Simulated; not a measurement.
**Magnetic state of Sr2YIrO6 from several starts**

Aim: find out whether Sr2YIrO6 carries moments, and which collinear order costs least.

Method: PBEsol with U = 2 eV on Ir d; plane-wave spin-polarised DFT, collinear, default PAW files, self-consistent single point.

## (1) The starting structure

The structure is monoclinic, space group P2_1/c (No. 14). Conventional cell: a = 5.825 Å, b = 5.880 Å, c = 10.084 Å, α = 90.00°, β = 124.90°, γ = 90.00°. Nearest to Sr lie 10 O at 2.56 to 3.31 Å. Nearest to Y lie 6 O at 2.23 to 2.24 Å. Ir has 6 O at 1.99 Å nearest. Nearest to O lie 1 Ir at 1.99 Å and 1 Y at 2.23 Å and 4 Sr at 2.56 to 3.31 Å. O has 1 Ir at 1.99 Å and 1 Y at 2.24 Å and 3 Sr at 2.58 to 2.89 Å nearest. Nearest to O lie 1 Ir at 1.99 Å and 1 Y at 2.24 Å and 3 Sr at 2.58 to 2.92 Å. Farther neighbours and most contacts between anions are not listed.

## (2) Start 1: ferro ++

The first start has every moment pointing the same way.

Input file input.yaml:

```yaml
crystal:
  lattice:
    - [5.824886, 0.0, 0.0]
    - [0.0, 5.87991, 0.0]
    - [-5.76924, 0.0, 8.270439]
  atoms:
    - { symbol: Sr, position: [0.7413, 0.9641, 0.749209] }
    - { symbol: Sr, position: [0.2587, 0.4641, 0.750791] }
    - { symbol: Sr, position: [0.2587, 0.0359, 0.250791] }
    - { symbol: Sr, position: [0.7413, 0.5359, 0.249209] }
    - { symbol: "Y", position: [0.0, 0.5, 0.0] }
    - { symbol: "Y", position: [0.0, 0.0, 0.5] }
    - { symbol: Ir, position: [0.5, 0.0, 0.0], spin: 1.0 }
    - { symbol: Ir, position: [0.5, 0.5, 0.5], spin: 1.0 }
    - { symbol: O, position: [0.807183, 0.518149, 0.734753] }
    - { symbol: O, position: [0.192817, 0.018149, 0.765247] }
    - { symbol: O, position: [0.192817, 0.481851, 0.265247] }
    - { symbol: O, position: [0.807183, 0.981851, 0.234753] }
    - { symbol: O, position: [0.657048, 0.772219, 0.460586] }
    - { symbol: O, position: [0.342952, 0.272219, 0.039414] }
    - { symbol: O, position: [0.342952, 0.227781, 0.539414] }
    - { symbol: O, position: [0.657048, 0.727781, 0.960586] }
    - { symbol: O, position: [0.733891, 0.199585, 0.962542] }
    - { symbol: O, position: [0.266109, 0.699585, 0.537458] }
    - { symbol: O, position: [0.266109, 0.800415, 0.037458] }
    - { symbol: O, position: [0.733891, 0.300415, 0.462542] }
magnetization:
  spin_polarized: true
kpoints:
  mp_grid: { grid: [6, 6, 4] }
hamiltonian:
  xc: pbesol
  hubbard: { sites: [{ species: Ir, l: d, u_eff: 2.0 }] }
scf:
  occupations: { method: fermi_dirac, width: 0.02 }
checkpoint:
  write: ground.run
  compress: false
  write_wavefunctions: false
  write_every: 100000
```

Command:

```bash
$ dft run input.yaml --threads 32 --pin off --max-ram 143360MiB --backend cuda --events-out ev --progress --plain --runs-dir out
```

Numbers of over 12 decimals in the logs are rounded to 6 here.

What it wrote:

```text
Sr: projections on atomic orbitals take those of the free atom [Ar 3d10] 4s2 4p6 5s2, of charge +0.00 (hamiltonian.pseudopotentials.projection_atoms); the dataset's partial waves leave at most 2.8e-6 of an orbital's norm unspanned inside its sphere
Y: projections on atomic orbitals take those of the free atom [Ar 3d10] 4s2 4p6 4d1 5s2, of charge +0.00 (hamiltonian.pseudopotentials.projection_atoms); the dataset's partial waves leave at most 3.7e-6 of an orbital's norm unspanned inside its sphere
Ir: projections on atomic orbitals take those of the free atom [Kr 4d10 4f14] 5s2 5p6 5d7 6s2, of charge +0.00 (hamiltonian.pseudopotentials.projection_atoms); the dataset's partial waves leave at most 8.4e-5 of an orbital's norm unspanned inside its sphere
O: projections on atomic orbitals take those of the free atom [He] 2s2 2p4, of charge +0.00 (hamiltonian.pseudopotentials.projection_atoms); the dataset's partial waves leave at most 1.9e-8 of an orbital's norm unspanned inside its sphere
Engine: dft, aarch64-unknown-linux-gnu
Pseudopotentials: kind: paw
Pseudopotential: Sr, paw, valence charge 10, recommended cutoff 420 eV (normal), Sr.paw
Pseudopotential: Y, paw, valence charge 11, recommended cutoff 420 eV (normal), Y.paw
Pseudopotential: Ir, paw, valence charge 17, recommended cutoff 420 eV (normal), Ir.paw
Pseudopotential: O, paw, valence charge 6, recommended cutoff 420 eV (normal), O.paw
Functional definition: PBEsol
  exchange = pbesol_x
  correlation = pbesol_c
concurrent solve slots: 28 of 32 are kept, ahead of what memory takes: no pass of the eigensolver takes more rounds on 28
[...]
Crystal: 20 atoms, lattice volume = 283.261 Å³
Basis set: ecut = 420 eV, 5507 PW (Γ)
Bands: 105, of which v1, the nominal top of the filled ones, is band 84 counted from 1 (83 counted from 0)
Symmetry: 4 space group operations
Space group: P21/c (ITA 14), of the structure as read, at distance tolerance 6.6e-5 Å
Magnetic group: BNS 14.75 (UNI 82), of the structure as read, at distance tolerance 6.6e-5 Å
k-points: 56 of 144
Non-local potential: Sr, projectors of the file, l = 0: 3, l = 1: 2, l = 2: 2
Non-local potential: Y, projectors of the file, l = 0: 3, l = 1: 2, l = 2: 2, l = 3: 1
Non-local potential: Ir, projectors of the file, l = 0: 3, l = 1: 2, l = 2: 2, l = 3: 1
Non-local potential: O, projectors of the file, l = 0: 2, l = 1: 2, l = 2: 1
PAW form: soft (Blöchl's): semilocal exchange-correlation on the pseudo side does not see the compensation charge
PAW frozen core: Sr, regenerated for the run's functional, and the local potential with it (the file was generated under x = pbe(κ = 0.804, μ = 0.219515), c = pbe(β = 0.066725))
PAW frozen core: Y, regenerated for the run's functional, and the local potential with it (the file was generated under x = pbe(κ = 0.804, μ = 0.219515), c = pbe(β = 0.066725))
PAW frozen core: Ir, regenerated for the run's functional, and the local potential with it (the file was generated under x = pbe(κ = 0.804, μ = 0.219515), c = pbe(β = 0.066725))
PAW frozen core: O, regenerated for the run's functional, and the local potential with it (the file was generated under x = pbe(κ = 0.804, μ = 0.219515), c = pbe(β = 0.066725))
PAW one-centre angular grid: Sr, 110 points (default); XC on 64 Gauss nodes
PAW one-centre angular grid: Y, 590 points (default); XC on 64 Gauss nodes
PAW one-centre angular grid: Ir, 590 points (default); XC on 64 Gauss nodes
[...]
Initial density: superposition of atomic densities (chi_scale 0.1, normalization cell, long waves kept (reshape's long-wave potential 0.01 eV rms))
Starting moments: Σ|m| = 2 μB on 2 of 20 sites
Initial wavefunctions: pseudopotential atomic-orbital guess
[...]
Functional: x = pbesol(κ = 0.804, μ = 0.123457), c = pbesol(β = 0.046)
SCF iter   1: F=—  HF=-51910.617477 eV  |F-HF|=—  |Δ(HF+E_count)|=         —  Δρ=4.88e-2 (↑4.27e-2 ↓4.88e-2)  dr2=4.67e1  dr2_m=5.47e-1  M=3.988 μB ∫|m|=4.046 μB  β_m=1.00  ethr=3.10e-3  ⟨swp⟩=7.8  Hψ=55405  notcnv=0  defer=402
[...]
SCF 1 converged in 26 iterations: F = -51901.773640 eV  dr2 = 2.03e-9
[...]
SCF iter   6: F=-51901.773640 eV  HF=-51901.773640 eV  |F-HF|=1.18e-8  |Δ(HF+E_count)|=  1.53e-10  Δρ=1.66e-6 (↑1.66e-6 ↓1.31e-6)  dr2=1.49e-8  dr2_m=1.11e-9  M=4.000 μB ∫|m|=4.112 μB  ethr=9.11e-12  ⟨swp⟩=1.0  Hψ=40636  notcnv=0
SCF 2 converged in 6 iterations: F = -51901.773640 eV  dr2 = 1.49e-8
an SCF from another whole filling of 2 corrected shells (4 electrons), with the run's symmetry operations kept, reached no lower state that the run goes on to. This is no proof of a minimum. Whole fillings of corrected shells: 1 of 1 tried, 0 with no close
concurrent solve slots: 28 of 32 are kept, ahead of what memory takes: no pass of the eigensolver takes more rounds on 28
[...]
iter 1 solved again at ethr=1.21e-12 eV; its pass at ethr=5.95e-7 eV (dr2=2.03e-9 eV) is discarded
[...]
SCF iter   5: F=-51901.773640 eV  HF=-51901.773640 eV  |F-HF|=4.87e-10  |Δ(HF+E_count)|=   4.22e-9  Δρ=4.23e-7 (↑4.23e-7 ↓2.77e-7)  dr2=6.85e-10  dr2_m=7.06e-11  M=4.000 μB ∫|m|=4.112 μB  ethr=5.95e-11  ⟨swp⟩=1.0  Hψ=25299  notcnv=0
an SCF along what the orbitals of the run's state read of its open shells (or to have them read: on a GPU, or by another smearing), with the run's symmetry operations kept, reached no lower state that the run goes on to. This is no proof of a minimum
[...]
Symmetry: 2 space group operations
k-points: 76 of 144
[...]
iter 1 solved again at ethr=1.21e-12 eV; its pass at ethr=5.95e-7 eV (dr2=2.03e-9 eV) is discarded
SCF iter   1: F=—  HF=-51901.773640 eV  |F-HF|=—  |Δ(HF+E_count)|=         —  Δρ=1.13e-6 (↑2.78e-7 ↓1.13e-6)  dr2=2.02e-9  dr2_m=7.96e-10  M=4.000 μB ∫|m|=4.112 μB  ethr=1.21e-12  ⟨swp⟩=1.0  Hψ=76445  notcnv=0
[...]
SCF iter   2: F=—  HF=-51901.773670 eV  |F-HF|=—  |Δ(HF+E_count)|=   3.05e-5  Δρ=1.57e-4 (↑9.97e-5 ↓1.57e-4)  dr2=2.14e-4  dr2_m=4.71e-6  M=4.000 μB ∫|m|=4.112 μB  ethr=5.95e-7  ⟨swp⟩=1.0  Hψ=42712  notcnv=0
SCF iter   3: F=—  HF=-51901.773641 eV  |F-HF|=—  |Δ(HF+E_count)|=   2.89e-5  Δρ=6.15e-5 (↑6.99e-6 ↓6.15e-5)  dr2=3.89e-5  dr2_m=2.13e-6  M=4.000 μB ∫|m|=4.112 μB  ethr=1.39e-7  ⟨swp⟩=1.0  Hψ=32528  notcnv=0
SCF iter   4: F=—  HF=-51901.773640 eV  |F-HF|=—  |Δ(HF+E_count)|=   1.53e-6  Δρ=7.57e-6 (↑3.23e-6 ↓7.57e-6)  dr2=6.40e-7  dr2_m=2.94e-8  M=4.000 μB ∫|m|=4.112 μB  ethr=2.57e-8  ⟨swp⟩=1.0  Hψ=32528  notcnv=0
SCF iter   5: F=—  HF=-51901.773640 eV  |F-HF|=—  |Δ(HF+E_count)|=   5.99e-8  Δρ=2.29e-6 (↑3.38e-7 ↓2.29e-6)  dr2=5.81e-8  dr2_m=3.04e-9  M=4.000 μB ∫|m|=4.112 μB  ethr=5.95e-11  ⟨swp⟩=1.0  Hψ=32528  notcnv=0
SCF iter   6: F=-51901.773640 eV  HF=-51901.773640 eV  |F-HF|=1.53e-10  |Δ(HF+E_count)|=   2.48e-9  Δρ=1.48e-7 (↑1.08e-7 ↓1.48e-7)  dr2=1.76e-10  dr2_m=5.63e-12  M=4.000 μB ∫|m|=4.112 μB  ethr=3.81e-11  ⟨swp⟩=1.0  Hψ=32528  notcnv=0
an SCF along what the orbitals of the run's state read of its open shells (or to have them read: on a GPU, or by another smearing), with 2 of the crystal's symmetry operations given up (76 k-points in place of 56), reached no lower state that the run goes on to. This is no proof of a minimum
SCF converged after 26 iterations
Magnetization: 4.0000 μB (86.0000 up, 82.0000 down)
Absolute magnetization: 4.1160 μB (∫|ρ↑−ρ↓|, with the PAW one-centre terms)
Spin contamination: 0.0087 ħ² per cell (⟨S²⟩ above its minimum at these occupations)
Per-site moments (μB) at R_I (Å): [(0.00584615, 1.056317), (0.00584615, 1.056317), (0.00584615, 1.056317), (0.00584615, 1.056317), (-0.00328146, 0.921410), (-0.00328146, 0.921410), (0.810404, 0.821363), (0.810404, 0.821363), (0.120395, 0.821905), (0.120395, 0.821905), (0.120395, 0.821905), (0.120395, 0.821905), (0.121123, 0.822192), (0.121123, 0.822192), (0.121123, 0.822192), (0.121123 [...]
Free energy (F): -51901.773640 eV
Harris-Foulkes:  -51901.773640 eV  (|F-HF|=5.02e-10)
Internal energy: -51901.765875 eV  (E = F + TS)
E sigma→0 (E₀):  -51901.769757 eV
Entropy (-TS):   -0.007764 eV (-0.388 meV/atom)
Fermi energy:    10.003409 eV
--- Per-component energies (eV) ---
  E_band       = -1038.888328
  E_kinetic    = 4918.008977
  E_local      = -11680.325862  (includes V_loc(G=0)·N_el)
  E_nonlocal   = 1645.410022
  E_hartree    = 4007.370103
  E_xc         = -2437.381766
  E_vxc        = -2763.878059  (∫ρ·V_xc dr)
  E_hubbard    = 3.347490  (on-site DFT+U / exact-exchange correction)
  E_vhub       = -7.029848  (the Hubbard potential's part of the band-sum identity)
  E_paw        = -36124.922588  (= ΣΔE_a)
  E_vpaw       = -1165.843331  (= ΣTr[D̂ρ^β])
  E_aug_tail   = 0.029270  (compensation charges beyond the density's cutoff)
  E_ewald      = -12235.090481
  E_core_change = 1.788960  (= ΣΔE_core)
  E_smearing   = -0.007764  (= −TS)
  E_closure    = 0.000000  (closes the sum)
  Σ components = -51901.773640   (vs F -51901.773640, Δ=0.00e0)
Occupation matrices written to <dir>
```

It took 44 s on 1 × NVIDIA GB200 with 32 threads of Arm Neoverse V2, shared host; peak memory 5.6 GiB.

Site moment by atom:

```csv
atom,site moment (μB)
Sr1,0.006
Sr2,0.006
Sr3,0.006
Sr4,0.006
Y5,-0.003
Y6,-0.003
Ir7,0.810
Ir8,0.810
O9,0.120
O10,0.120
O11,0.120
O12,0.120
O13,0.121
O14,0.121
O15,0.121
O16,0.121
O17,0.127
O18,0.127
O19,0.127
O20,0.127
```

The run ends ferromagnetic, with moments up to 0.810 μB.

## (3) Run 2 (antiferro q=(0,0,1/2) +−+−)

Wavevectors q are in fractions of the reciprocal vectors of the first cell as typed.

Opposed moments come next; the k mesh has the same density, so that energies compare.

To compare like with like, the orbital state of the lowest run so far is carried over.

This order needs a doubled cell of 40 atoms.

Input file input.yaml:

```yaml
crystal:
  lattice:
    - [5.824886, 0.0, 0.0]
    - [0.0, 5.87991, 0.0]
    - [-11.53848, 0.0, 16.540878]
  atoms:
    - { symbol: Sr, position: [0.7413, 0.9641, 0.3746045] }
    - { symbol: Sr, position: [0.7413, 0.9641, 0.8746045] }
    - { symbol: Sr, position: [0.2587, 0.4641, 0.3753955] }
    - { symbol: Sr, position: [0.2587, 0.4641, 0.8753955] }
    - { symbol: Sr, position: [0.2587, 0.0359, 0.1253955] }
    - { symbol: Sr, position: [0.2587, 0.0359, 0.6253955] }
    - { symbol: Sr, position: [0.7413, 0.5359, 0.1246045] }
    - { symbol: Sr, position: [0.7413, 0.5359, 0.6246045] }
    - { symbol: "Y", position: [0.0, 0.5, 0.0] }
    - { symbol: "Y", position: [0.0, 0.5, 0.5] }
    - { symbol: "Y", position: [0.0, 0.0, 0.25] }
    - { symbol: "Y", position: [0.0, 0.0, 0.75] }
    - { symbol: Ir, position: [0.5, 0.0, 0.0], spin: 1.0 }
    - { symbol: Ir, position: [0.5, 0.0, 0.5], spin: -1.0 }
    - { symbol: Ir, position: [0.5, 0.5, 0.25], spin: 1.0 }
    - { symbol: Ir, position: [0.5, 0.5, 0.75], spin: -1.0 }
    - { symbol: O, position: [0.807183, 0.518149, 0.3673765] }
    - { symbol: O, position: [0.807183, 0.518149, 0.8673765] }
    - { symbol: O, position: [0.192817, 0.018149, 0.3826235] }
    - { symbol: O, position: [0.192817, 0.018149, 0.8826235] }
    - { symbol: O, position: [0.192817, 0.481851, 0.1326235] }
    - { symbol: O, position: [0.192817, 0.481851, 0.6326235] }
    - { symbol: O, position: [0.807183, 0.981851, 0.1173765] }
    - { symbol: O, position: [0.807183, 0.981851, 0.6173765] }
    - { symbol: O, position: [0.657048, 0.772219, 0.230293] }
    - { symbol: O, position: [0.657048, 0.772219, 0.730293] }
    - { symbol: O, position: [0.342952, 0.272219, 0.019707] }
    - { symbol: O, position: [0.342952, 0.272219, 0.519707] }
    - { symbol: O, position: [0.342952, 0.227781, 0.269707] }
    - { symbol: O, position: [0.342952, 0.227781, 0.769707] }
    - { symbol: O, position: [0.657048, 0.727781, 0.480293] }
    - { symbol: O, position: [0.657048, 0.727781, 0.980293] }
    - { symbol: O, position: [0.733891, 0.199585, 0.481271] }
    - { symbol: O, position: [0.733891, 0.199585, 0.981271] }
    - { symbol: O, position: [0.266109, 0.699585, 0.268729] }
    - { symbol: O, position: [0.266109, 0.699585, 0.768729] }
    - { symbol: O, position: [0.266109, 0.800415, 0.018729] }
    - { symbol: O, position: [0.266109, 0.800415, 0.518729] }
    - { symbol: O, position: [0.733891, 0.300415, 0.231271] }
    - { symbol: O, position: [0.733891, 0.300415, 0.731271] }
magnetization:
  spin_polarized: true
kpoints:
  mp_grid: { grid: [6, 6, 2] }
hamiltonian:
  xc: pbesol
  hubbard:
    occupation_matrices:
      a6_more:
        matrix:
          - [0.5657, 0.1683, -0.0396, -0.0189, 0.009]
          - [0.1683, 0.9233, 0.0121, 0.0023, -0.0197]
          - [-0.0396, 0.0121, 0.9605, -0.0341, -0.1027]
          - [-0.0189, 0.0023, -0.0341, 0.9454, -0.1361]
          - [0.009, -0.0197, -0.1027, -0.1361, 0.5634]
      a6_less:
        matrix:
          - [0.4956, 0.0506, -0.0355, 0.0164, -0.0002]
          - [0.0506, 0.5801, -0.0333, 0.044, -0.0144]
          - [-0.0355, -0.0333, 0.7091, -0.1022, -0.03]
          - [0.0164, 0.044, -0.1022, 0.6279, -0.0326]
          - [-0.0002, -0.0144, -0.03, -0.0326, 0.4915]
      a7_more:
        matrix:
          - [0.5657, 0.1683, 0.0396, -0.0189, -0.009]
          - [0.1683, 0.9233, -0.0121, 0.0023, 0.0197]
          - [0.0396, -0.0121, 0.9605, 0.0341, -0.1027]
          - [-0.0189, 0.0023, 0.0341, 0.9454, 0.1361]
          - [-0.009, 0.0197, -0.1027, 0.1361, 0.5634]
      a7_less:
        matrix:
          - [0.4956, 0.0506, 0.0355, 0.0164, 0.0002]
          - [0.0506, 0.5801, 0.0333, 0.044, 0.0144]
          - [0.0355, 0.0333, 0.7091, 0.1022, -0.03]
          - [0.0164, 0.044, 0.1022, 0.6279, 0.0326]
          - [0.0002, 0.0144, -0.03, 0.0326, 0.4915]
    sites:
      - { site: 12, l: d, u_eff: 2.0, starting_ns: [{ spin: up, occupation_matrix: a6_more }, { spin: down, occupation_matrix: a6_less }] }
      - { site: 13, l: d, u_eff: 2.0, starting_ns: [{ spin: up, occupation_matrix: a6_less }, { spin: down, occupation_matrix: a6_more }] }
      - { site: 14, l: d, u_eff: 2.0, starting_ns: [{ spin: up, occupation_matrix: a7_more }, { spin: down, occupation_matrix: a7_less }] }
      - { site: 15, l: d, u_eff: 2.0, starting_ns: [{ spin: up, occupation_matrix: a7_less }, { spin: down, occupation_matrix: a7_more }] }
scf:
  occupations: { method: fermi_dirac, width: 0.02 }
  lower_state_search: "off"
checkpoint:
  write: ground.run
  compress: false
  write_wavefunctions: false
  write_every: 100000
```

What it wrote:

```text
[...]
Crystal: 40 atoms, lattice volume = 566.522 Å³
Basis set: ecut = 420 eV, 11059 PW (Γ)
Bands: 210, of which v1, the nominal top of the filled ones, is band 168 counted from 1 (167 counted from 0)
Symmetry: 2 space group operations
[...]
k-points: 32 of 72 (time reversal used)
[...]
Starting moments: Σ|m| = 4 μB on 4 of 40 sites
Starting magnetic order: antiferromagnet; a translation exchanges its spin sublattices: spin-degenerate at every k-point
[...]
the translation (0, 0, 0.5) carries every atom to within crystal.symmetry.tolerance of an atom of its element with the starting moment reversed, but both spin channels are solved: the dense algebra is the device's
[...]
SCF iter  20: F=—  HF=-103803.484966 eV  |F-HF|=—  |Δ(HF+E_count)|=   1.04e-6  Δρ=6.21e-6 (↑6.11e-6 ↓6.21e-6)  dr2=3.64e-7  dr2_m=8.91e-8  M=-0.000 μB ∫|m|=7.746 μB  β_m=0.89  ethr=1.33e-9  ⟨swp⟩=2.8  Hψ=22406  notcnv=0  defer=1938
[...]
SCF iter  22: F=-103803.484966 eV  HF=-103803.484966 eV  |F-HF|=2.16e-8  |Δ(HF+E_count)|=   1.01e-7  Δρ=1.96e-6 (↑1.96e-6 ↓1.96e-6)  dr2=4.62e-8  dr2_m=7.54e-9  M=-0.000 μB ∫|m|=7.746 μB  ethr=2.98e-11  ⟨swp⟩=1.0  Hψ=33317  notcnv=0
SCF 1 converged in 22 iterations: F = -103803.484966 eV  dr2 = 4.62e-8
[...]
SCF converged after 22 iterations
Magnetization: -0.0000 μB (168.0000 up, 168.0000 down)
Absolute magnetization: 7.7559 μB (∫|ρ↑−ρ↓|, with the PAW one-centre terms)
[...]
Per-site moments (μB) at R_I (Å): [(-0.000188195, 1.056317), (0.000188174, 1.056317), (0.000188174, 1.056317), (-0.000188195, 1.056317), (0.0060302, 1.056317), (-0.00603022, 1.056317), (0.0060302, 1.056317), (-0.00603022, 1.056317), (-0.000691285, 0.921410), (0.000691239, 0.921410), (-0.000691285, 0.921410), (0.000691239, 0.921410), (0.799640, 0.821363), (-0.799642, 0.821363), (0.799640, 0.821363 [...]
Free energy (F): -103803.484966 eV
[...]
Internal energy: -103803.479578 eV  (E = F + TS)
E sigma→0 (E₀):  -103803.482272 eV
Entropy (-TS):   -0.005387 eV (-0.135 meV/atom)
Fermi energy:    9.983032 eV
[...]
--- Specified on-site occupations, and those of the state reported ---
  electrons in the specified blocks: 27.4500 specified, 27.3932 found
  site 12 (l=d) ↓: largest change of an orbital's occupation 0.1194; electrons 2.9042 specified, 2.8994 found; spectral distance 0.1385
[...]
site 13 (l=d) ↑: largest change of an orbital's occupation 0.1194; electrons 2.9042 specified, 2.8994 found; spectral distance 0.1385
[...]
Occupation matrices written to <dir>
```

It took 8 s on 1 × NVIDIA GB200 with 32 threads; peak memory 2.5 GiB.

Site moment by element, in μB:

```csv
element,atoms,mean,spread (r.m.s.),least,largest
Sr,8,0.000,0.004,-0.006,0.006
Y,4,0.000,0.001,-0.001,0.001
Ir,4,0.000,0.800,-0.800,0.800
O,24,0.000,0.106,-0.121,0.121
```

The atoms farthest from the mean of their element:

```csv
atom,"x, y, z (Å)",site moment (μB)
Ir13,"2.91, 0.00, 0.00",0.800
Ir14,"-2.86, 0.00, 8.27",-0.800
Ir15,"0.03, 2.94, 4.14",0.800
Ir16,"-5.74, 2.94, 12.41",-0.800
O37,"1.33, 4.71, 0.31",0.121
O39,"1.61, 1.77, 3.83",0.121
O38,"-4.44, 4.71, 8.58",-0.121
O40,"-4.16, 1.77, 12.10",-0.121
```

The run ends antiferromagnetic, with moments up to 0.800 μB, 1.56 meV an atom above the first run in free energy.

(Continued in part 2 of 2.)

[Logs and program files are shortened in this print: banners, set-up blocks, solver, clock and traceback lines can be left out without a mark of their own.]

[Logs are printed without paths, hosts, clocks, repeated set-up lines and the standing remarks that a program may print on its own settings, such as how far it seeks lower states.]

[Hosts, paths, dates, database ids (printed as entryN), source tags and the programs' standing remarks are cut or masked in the printed files.]

[Where a cell is said to come from a database of computed structures, the database is the Materials Project.]
